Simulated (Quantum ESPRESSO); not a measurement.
# Osmium (P6_3/mmc): phonons by level of theory, part 4 of 6

Aim: how far do the phonons of Osmium (P6_3/mmc) hang on the functional and the potentials?

Quantum ESPRESSO 7.5; DFT LDA, scalar-relativistic, plane waves, JTH PAW pseudopotentials.

So far, frequency from linear response (cm⁻¹): step 11 (check by a frozen phonon, PBEsol, PseudoDojo NC) 226; step 12 (mode 4) 168; step 17 (PBE PseudoDojo norm-conserving, cell volume +2.7 %) 217; step 18 (PBE PseudoDojo norm-conserving, cell volume +2.7 %, mode 4) 163.

## 21. Hessian of the dispersion term, PBE+D3(BJ), GBRV ultrasoft

Level of this step: DFT PBE+D3(BJ), scalar-relativistic, plane waves, GBRV ultrasoft pseudopotentials (Quantum ESPRESSO).

The dispersion term is no part of the electronic response, so its second derivatives are made apart and read by ph.x.

d3hess.in

```
&INPUT
  prefix = 'x'
  outdir = './tmp'
  step   = 0.001
/
```

Command:

```bash
$ d3hess.x -in d3hess.in > d3hess.out
```

Output:

```text
[banner, memory and clock lines left out]
Program d3hess v.7.5

     ./tmp/x.save/

     IMPORTANT: XC functional enforced from input :
     Exchange-correlation= PBE
                           (   1   4   3   4   0   0   0)
     Any further DFT definition will be discarded
     Please, verify this is what you really want

     G-vector sticks info

     negative rho (up, down):  2.628E-01 0.000E+00

     Differentiation step:           0.001000000000
     DFT-D3 version:    4
     DFT-D3 threebody: F
     Using a general (and memory consuming) algorithm for any q

 |G(force)| =   1.8582974631998310E-002  supercell gradient
 |G(force)| =   7.5039306796443613E-008  supercell gradient for atoms in the unit cell
 |G(force)| =   7.5039306796443613E-008  unit cell gradient

     Number of images for CN:    9   9   5

     Number of images for VdW:   22  22  12

     DFT-D3 dispersion forces in the unit cell:
     atom    1 type  1   force =    -0.00000003    0.00000002   -0.00000002
     atom    2 type  1   force =     0.00000003   -0.00000002    0.00000002

     Number of cells replicated along each semiaxis:   22  22  12

     Number of cells used for Hessian allocations:   22  22  12
     Number of cells in the supercell (Hessian):     50625
     Number of atoms in the supercell (Hessian):    101250
     Hessian allocation dimensions:   1822500

     Three body terms in DFT-D3 disabled for Hessian calculation
     Displacement step:    1   1  -1

 |G(force)| =   2.3284651886490104E-002  supercell gradient
 |G(force)| =   6.8287318172386541E-008  supercell gradient for atoms in the unit cell
 |G(force)| =   6.8287318172386541E-008  unit cell gradient
     Displacement step:    1   1   1

 |G(force)| =   2.3284447104467372E-002  supercell gradient
 |G(force)| =   1.7520170601699649E-007  supercell gradient for atoms in the unit cell
 |G(force)| =   1.7520170601699649E-007  unit cell gradient
 |H(unit cell)| =   2.0024887228008494E-007
     Displacement step:    1   2  -1

 |G(force)| =   2.3284352785242879E-002  supercell gradient
 |G(force)| =   1.5168254739640935E-007  supercell gradient for atoms in the unit cell
 |G(force)| =   1.5168254739640935E-007  unit cell gradient
     Displacement step:    1   2   1

 |G(force)| =   2.3284601078800919E-002  supercell gradient
 |G(force)| =   6.6494786426774499E-008  supercell gradient for atoms in the unit cell
 |G(force)| =   6.6494786426774499E-008  unit cell gradient
 |H(unit cell)| =   1.5334087030562291E-007
     Displacement step:    1   3  -1

 |G(force)| =   2.3284660138385271E-002  supercell gradient
 |G(force)| =   1.1453110734648104E-007  supercell gradient for atoms in the unit cell
 |G(force)| =   1.1453110734648104E-007  unit cell gradient
     Displacement step:    1   3   1

 |G(force)| =   2.3284404560071307E-002  supercell gradient
 |G(force)| =   2.1435947306934417E-007  supercell gradient for atoms in the unit cell
 |G(force)| =   2.1435947306934417E-007  unit cell gradient
 |H(unit cell)| =   2.7862908771018845E-007
     Displacement step:    2   1  -1

 |G(force)| =   1.8582591909900598E-002  supercell gradient
 |G(force)| =   1.7520170601788931E-007  supercell gradient for atoms in the unit cell
 |G(force)| =   1.7520170601788931E-007  unit cell gradient
     Displacement step:    2   1   1

 |G(force)| =   1.8583570287022989E-002  supercell gradient
 |G(force)| =   6.8287318158753916E-008  supercell gradient for atoms in the unit cell
 |G(force)| =   6.8287318158753916E-008  unit cell gradient
 |H(unit cell)| =   2.0024887227331000E-007
     Displacement step:    2   2  -1

 |G(force)| =   1.8583373673166134E-002  supercell gradient
 |G(force)| =   6.6494786413558191E-008  supercell gradient for atoms in the unit cell
 |G(force)| =   6.6494786413558191E-008  unit cell gradient
     Displacement step:    2   2   1

 |G(force)| =   1.8582643445323978E-002  supercell gradient
 |G(force)| =   1.5168254738959783E-007  supercell gradient for atoms in the unit cell
 |G(force)| =   1.5168254738959783E-007  unit cell gradient
 |H(unit cell)| =   1.5334087030746629E-007
     Displacement step:    2   3  -1

 |G(force)| =   1.8582607272296846E-002  supercell gradient
 |G(force)| =   2.1435947306032427E-007  supercell gradient for atoms in the unit cell
 |G(force)| =   2.1435947306032427E-007  unit cell gradient
     Displacement step:    2   3   1

 |G(force)| =   1.8583520698563942E-002  supercell gradient
 |G(force)| =   1.1453110733780749E-007  supercell gradient for atoms in the unit cell
 |G(force)| =   1.1453110733780749E-007  unit cell gradient
 |H(unit cell)| =   2.7862908770807129E-007

     Writing Hessian on file: ./tmp/x.hess

Note: The following floating-point exceptions are signalling: IEEE_UNDERFLOW_FLAG IEEE_DENORMAL
```

It took 2.2 s on 1 thread of Intel Xeon 6975P-C (Granite Rapids), shared host.

## 22. Linear response at Γ, PBE+D3(BJ), GBRV ultrasoft

It starts from a fresh copy of the ground state of step 20.

ph.in

```
phonons
&INPUTPH
  prefix       = 'x'
  outdir       = './tmp'
  fildyn       = 'g.dyn'
  tr2_ph       = 1.0d-18
  alpha_mix(1) = 0.4
  nmix_ph      = 8
/
0.000000000000 0.000000000000 0.000000000000
```

Command:

```bash
$ OMP_NUM_THREADS=1 mpirun -n 8 ph.x -nk 8 -in ph.in > ph.out
```

Output:

```text
[banners, grids, parts of the stress and lines that vanish by symmetry left out]
[banner, memory and clock lines left out]
Program PHONON v.7.5

[...]
Exchange-correlation= PBE
                           (   1   4   3   4   0   0   0)
[...]
kinetic-energy cut-off    =      40.0000  Ry
     charge density cut-off    =     240.0000  Ry
     convergence threshold     =      1.0E-18
[...]
Exchange-correlation= PBE
                           (   1   4   3   4   0   0   0)
[...]
q = (   0.0000000   0.0000000   0.0000000 )
     25 Sym.Ops. (with q -> -q+G )
     G cutoff =  162.3050  (  11819 G-vectors)     FFT grid: ( 25, 25, 48)
     G cutoff =  108.2033  (   6489 G-vectors)  smooth grid: ( 24, 24, 36)
     number of k points=   135  Marzari-Vanderbilt smearing, width (Ry)=  0.0200
[...]
Mode symmetry, D_6h(6/mmm) point group:
[...]
Representation #   1 mode #   1
[...]
End of self-consistent calculation
     Convergence has been achieved
     Representation #   2 modes #   2   3
[...]
End of self-consistent calculation
     Convergence has been achieved
     Representation #   3 mode #   4
[...]
End of self-consistent calculation
     Convergence has been achieved
     Representation #   4 modes #   5   6
[...]
End of self-consistent calculation
     Convergence has been achieved
[...]
q = (    0.000000000   0.000000000   0.000000000 )
[...]
freq (    1) =       0.023684 [THz] =       0.790013 [cm-1]
     freq (    2) =       0.023684 [THz] =       0.790013 [cm-1]
     freq (    3) =       0.025407 [THz] =       0.847491 [cm-1]
     freq (    4) =       5.012074 [THz] =     167.184801 [cm-1]
     freq (    5) =       5.012074 [THz] =     167.184801 [cm-1]
     freq (    6) =       6.841386 [THz] =     228.204082 [cm-1]
[...]
Mode symmetry, D_6h(6/mmm) point group:
     freq (   1-   2) =          0.8  [cm-1]   --> E_1u            I
     freq (   3-   3) =          0.8  [cm-1]   --> A_2u            I
     freq (   4-   5) =        167.2  [cm-1]   --> E_2g            R
     freq (   6-   6) =        228.2  [cm-1]   --> B_1g
```

Wall time 69 s (8 MPI ranks).

Numbers from this step:

* largest acoustic frequency at the zone centre before the sum rule: 0.85 cm⁻¹
* highest optical zone-centre mode (no LO-TO term): 228.2 cm⁻¹
* lowest optical zone-centre mode: 167.2 cm⁻¹

The acoustic modes at Γ come out as far as 0.8 cm⁻¹ from zero, where they should vanish, a small numerical error.

## 23. Modes with the sum rule, PBE+D3(BJ), GBRV ultrasoft

dynmat.in

```
&INPUT
  fildyn = 'g.dyn'
  asr    = 'crystal'
  fileig = 'dynmat.eig'
/
```

Command:

```bash
$ dynmat.x -in dynmat.in > dynmat.out
```

Output:

```text
[banner, memory and clock lines left out]
Program DYNMAT v.7.5

     Reading Dynamical Matrix from file g.dyn
     ...Force constants read
     ...epsilon and Z* not read (not found on file)
     Acoustic Sum Rule: || Z*(ASR) - Z*(orig)|| =    0.000000E+00
     Acoustic Sum Rule: ||dyn(ASR) - dyn(orig)||=    1.638767E-05
     A direction for q was not specified:TO-LO splitting will be absent

     Polarizability (A^3 units)
     multiply by 1.000000 for Clausius-Mossotti correction
         0.000000    0.000000    0.000000
         0.000000    0.000000    0.000000
         0.000000    0.000000    0.000000

     IR activities are in (D/A)^2/amu units

# mode   [cm-1]    [THz]      IR
    1     -0.00   -0.0000    0.0000
    2      0.00    0.0000    0.0000
    3      0.00    0.0000    0.0000
    4    167.18    5.0121    0.0000
    5    167.18    5.0121    0.0000
    6    228.20    6.8414    0.0000
```

Wall time 0.64 s (1 thread).

Unit eigenvectors of the mass-weighted matrix after the sum rule; no LO-TO term. Modes at Γ:

```csv
mode,frequency (cm⁻¹),symmetry
1,0.0,acoustic
2,0.0,acoustic
3,0.0,acoustic
4,167.2,E2g
5,167.2,E2g
6,228.2,B1g
```

With PBE+D3(BJ) and GBRV ultrasoft the highest optical mode lies at 228 cm⁻¹, -0.9 % from the first level, in a cell 2.1 % larger.

## 24. A frozen mode, PBE+D3(BJ), GBRV ultrasoft

The atoms are moved along one mode, by 0.015 Å at most in any Cartesian component, and the restoring forces give its frequency without the response code: a check of the response kernel of this functional.

frozen.in

```
&CONTROL
  calculation = 'scf'
  prefix      = 'x'
  outdir      = './tmp'
  pseudo_dir  = './pseudo'
  tprnfor     = .true.
/
&SYSTEM
  ibrav           = 4
  celldm(1)       = 5.16701989
  celldm(3)       = 1.58083587
  nat             = 2
  ntyp            = 1
  ecutwfc         = 40.0
  ecutrho         = 240.0
  occupations     = 'smearing'
  smearing        = 'mv'
  degauss         = 0.02
  vdw_corr        = 'grimme-d3'
  dftd3_version   = 4
  dftd3_threebody = .false.
/
&ELECTRONS
  conv_thr         = 1.0d-11
  mixing_beta      = 0.7
  electron_maxstep = 100
/
ATOMIC_SPECIES
 Os    190.2300  Os.upf
ATOMIC_POSITIONS crystal
 Os     0.333333333   0.666666667   0.253470270
 Os     0.666666667   0.333333333   0.746529730
K_POINTS automatic
 15 15 8 0 0 0
```

Command:

```bash
$ OMP_NUM_THREADS=1 mpirun -n 8 pw.x -nk 8 -in frozen.in > frozen.out
```

Output:

```text
[banners, grids, parts of the stress and lines that vanish by symmetry left out]
[banner, memory and clock lines left out]
Program PWSCF v.7.5

[...]
kinetic-energy cutoff     =      40.0000  Ry
     charge density cutoff     =     240.0000  Ry
     scf convergence threshold =      1.0E-11
[...]
Exchange-correlation= SLA  PW   PBE  PBE
                           (   1   4   3   4   0   0   0)
[...]
12 Sym. Ops., with inversion, found
[...]
number of k points=   192  Marzari-Vanderbilt smearing, width (Ry)=  0.0200
[...]
End of self-consistent calculation
[...]
the Fermi energy is    26.4110 ev
!    total energy              =    -397.25397499 Ry
[...]
convergence has been achieved in  10 iterations
[...]
atom    1 type  1   force =     0.00000000    0.00000000   -0.02129811
     atom    2 type  1   force =     0.00000000    0.00000000    0.02129811
     Total force =     0.030120     Total SCF correction =     0.000001

     XML data file, charge density, pseudopotentials, collected wavefunctions
```

Wall time 5.8 s (8 MPI ranks).

This step gave:

```
frequency from the forces      : 228.4 cm⁻¹
frequency from linear response : 228.2 cm⁻¹
```

The forces give 228.4 cm⁻¹ against 228.2 cm⁻¹ from linear response after the sum rule.

## 25. Check by a frozen phonon, PBE+D3(BJ), GBRV ultrasoft

The atoms are moved along one mode, by 0.015 Å at most in any Cartesian component, and the restoring forces give its frequency without the response code: a check of the response kernel of this functional.

Edit frozen.in of step 24 so:

```diff
@@ -30,4 +30,4 @@
 ATOMIC_POSITIONS crystal
- Os     0.333333333   0.666666667   0.253470270
- Os     0.666666667   0.333333333   0.746529730
+ Os     0.338819260   0.666666667   0.250000000
+ Os     0.661180740   0.333333333   0.750000000
 K_POINTS automatic
```

Output:

```text
[banners, grids, parts of the stress and lines that vanish by symmetry left out]
[banner, memory and clock lines left out]
Program PWSCF v.7.5

[...]
kinetic-energy cutoff     =      40.0000  Ry
     charge density cutoff     =     240.0000  Ry
     scf convergence threshold =      1.0E-11
[...]
Exchange-correlation= SLA  PW   PBE  PBE
                           (   1   4   3   4   0   0   0)
[...]
4 Sym. Ops., with inversion, found ( 2 have fractional translation)
[...]
number of k points=   565  Marzari-Vanderbilt smearing, width (Ry)=  0.0200
[...]
End of self-consistent calculation
[...]
the Fermi energy is    26.4090 ev
!    total energy              =    -397.25425470 Ry
[...]
convergence has been achieved in   9 iterations
[...]
atom    1 type  1   force =    -0.01140922   -0.00014438    0.00000000
     atom    2 type  1   force =     0.01140922    0.00014438    0.00000000
     Total force =     0.016136     Total SCF correction =     0.000001

     XML data file, charge density, pseudopotentials, collected wavefunctions
```

The job ended after 13 s (8 MPI ranks; 1.7 min of CPU time).

Numbers from this step:

```yaml
frequency_from_the_forces: 167.2 cm⁻¹
frequency_from_linear_response: 167.2 cm⁻¹
```

The forces give 167.2 cm⁻¹ against 167.2 cm⁻¹ from linear response after the sum rule.

## 26. Relaxing the cell and atoms, Wu-Cohen GGA, GBRV ultrasoft

The potential files stay those of the level before; they were made for another functional, which input_dft overrides.

This step: DFT Wu-Cohen GGA, scalar-relativistic, plane waves, GBRV ultrasoft pseudopotentials (Quantum ESPRESSO 7.5).

relax.in

```
&CONTROL
  calculation   = 'vc-relax'
  prefix        = 'x'
  outdir        = './tmp'
  pseudo_dir    = './pseudo'
  tprnfor       = .true.
  tstress       = .true.
  forc_conv_thr = 2.0d-05
  etot_conv_thr = 1.0d-07
  nstep         = 40
/
&SYSTEM
  ibrav       = 4
  celldm(1)   = 5.13206164
  celldm(3)   = 1.58020856
  nat         = 2
  ntyp        = 1
  ecutwfc     = 48
  ecutrho     = 288.0
  input_dft   = 'wc'
  occupations = 'smearing'
  smearing    = 'mv'
  degauss     = 0.02
/
&ELECTRONS
  conv_thr         = 1.0d-11
  mixing_beta      = 0.7
  electron_maxstep = 100
/
&IONS
/
&CELL
  press_conv_thr = 0.2
/
ATOMIC_SPECIES
 Os    190.2300  Os.upf
ATOMIC_POSITIONS crystal
 Os     0.333333333   0.666666667   0.250000000
 Os     0.666666667   0.333333333   0.750000000
K_POINTS automatic
 15 15 8 0 0 0
```

Command:

```bash
$ OMP_NUM_THREADS=1 mpirun -n 8 pw.x -nk 8 -in relax.in > relax.out
```

Output:

```text
[banners, grids, parts of the stress and lines that vanish by symmetry left out]
[banner, memory and clock lines left out]
Program PWSCF v.7.5

[...]
Exchange-correlation= WC
                           (   1   4  11   4   0   0   0)
[...]
kinetic-energy cutoff     =      48.0000  Ry
     charge density cutoff     =     288.0000  Ry
     scf convergence threshold =      1.0E-11
[...]
energy convergence thresh.=      1.0E-07
     force convergence thresh. =      2.0E-05
     press convergence thresh. =      2.0E-01
     Exchange-correlation= WC
                           (   1   4  11   4   0   0   0)
[...]
24 Sym. Ops., with inversion, found (12 have fractional translation)
[...]
number of k points=   135  Marzari-Vanderbilt smearing, width (Ry)=  0.0200
[...]
End of self-consistent calculation
[...]
charge density cutoff     =     288.0000  Ry
     scf convergence threshold =      1.0E-13
[...]
press convergence thresh. =      2.0E-01
     Exchange-correlation= WC
                           (   1   4  11   4   0   0   0)
[...]
24 Sym. Ops., with inversion, found (12 have fractional translation)
[...]
number of k points=   135  Marzari-Vanderbilt smearing, width (Ry)=  0.0200
[...]
End of self-consistent calculation
[...]
the Fermi energy is    26.2886 ev
!    total energy              =    -396.96751383 Ry
[...]
convergence has been achieved in  10 iterations
[...]
atom    1 type  1   force =     0.00000000   -0.00000000    0.00000000
     atom    2 type  1   force =    -0.00000000    0.00000000   -0.00000000
     Total force =     0.000000     Total SCF correction =     0.000000
[...]
total   stress  (Ry/bohr**3)                   (kbar)     P=        0.08
[...]
XML data file, charge density, pseudopotentials, collected wavefunctions
```

Run time: 20 s. Hardware: 8 MPI ranks; 2.7 min of CPU time.

The steps of the relaxation:

```csv
step,energy less that of the first step (eV),largest force (eV/Å),pressure (GPa),volume (Å³)
1,0.0000,0.0000,9.29,27.41
2,0.0090,0.0000,-10.56,28.73
3,-0.0163,0.0000,-0.17,27.99
4,-0.0163,0.0000,-0.01,27.98
5,-0.0163,0.0000,0.01,27.98
6,-0.0173,0.0000,0.01,27.98
```

```csv
"conventional cell, symmetrised",before,after,change
a (Å),2.716,2.735,+0.7 %
b (Å),2.716,2.735,+0.7 %
c (Å),4.291,4.321,+0.7 %
volume (Å³/atom),13.71,13.99,+2.1 %
```

The relaxed structure:

```xyz
2
Lattice="2.7346 0.0000 0.0000 -1.3673 2.3683 0.0000 0.0000 0.0000 4.3209" Properties=species:S:1:pos:R:3 pbc="T T T"
Os    0.0000    1.5788    1.0802
Os    1.3673    0.7894    3.2406
```

Read from the output:

```
pressure : 0.007667 GPa
```

The volume changes by +2.1 % from the cell with which this run began.

## 27. Ground state, Wu-Cohen GGA, GBRV ultrasoft

scf.in

```
&CONTROL
  calculation = 'scf'
  prefix      = 'x'
  outdir      = './tmp'
  pseudo_dir  = './pseudo'
  tprnfor     = .true.
  tstress     = .true.
/
&SYSTEM
  ibrav       = 4
  celldm(1)   = 5.16771898
  celldm(3)   = 1.5800447
  nat         = 2
  ntyp        = 1
  ecutwfc     = 40.0
  ecutrho     = 240.0
  input_dft   = 'wc'
  occupations = 'smearing'
  smearing    = 'mv'
  degauss     = 0.02
/
&ELECTRONS
  conv_thr         = 1.0d-12
  mixing_beta      = 0.7
  electron_maxstep = 100
/
ATOMIC_SPECIES
 Os    190.2300  Os.upf
ATOMIC_POSITIONS crystal
 Os     0.333333333   0.666666667   0.250000000
 Os     0.666666667   0.333333333   0.750000000
K_POINTS automatic
 15 15 8 0 0 0
```

Command:

```bash
$ OMP_NUM_THREADS=1 mpirun -n 8 pw.x -nk 8 -in scf.in > scf.out
```

Output:

```text
[banners, grids, parts of the stress and lines that vanish by symmetry left out]
[banner, memory and clock lines left out]
Program PWSCF v.7.5

[...]
Exchange-correlation= WC
                           (   1   4  11   4   0   0   0)
[...]
kinetic-energy cutoff     =      40.0000  Ry
     charge density cutoff     =     240.0000  Ry
     scf convergence threshold =      1.0E-12
[...]
Exchange-correlation= WC
                           (   1   4  11   4   0   0   0)
[...]
24 Sym. Ops., with inversion, found (12 have fractional translation)
[...]
number of k points=   135  Marzari-Vanderbilt smearing, width (Ry)=  0.0200
[...]
End of self-consistent calculation
[...]
the Fermi energy is    26.2884 ev
!    total energy              =    -396.96694290 Ry
[...]
convergence has been achieved in  10 iterations
[...]
atom    1 type  1   force =     0.00000000    0.00000000    0.00000000
     atom    2 type  1   force =     0.00000000    0.00000000    0.00000000
     Total force =     0.000000     Total SCF correction =     0.000000
[...]
total   stress  (Ry/bohr**3)                   (kbar)     P=        2.64
[...]
XML data file, charge density, pseudopotentials, collected wavefunctions
```

It took 4.8 s on 8 MPI ranks.

This step gave:

```yaml
pressure: 0.264 GPa
```

(Continued in part 5 of 6.)

[Host names and launcher messages were left out of these logs when they were recorded.]

[Logs are printed without paths, hosts, clocks, repeated set-up lines and the standing remarks that a program may print on its own settings, such as how far it seeks lower states.]

[Hosts, paths, dates, database ids (printed as entryN), source tags and the programs' standing remarks are cut or masked in the printed files.]
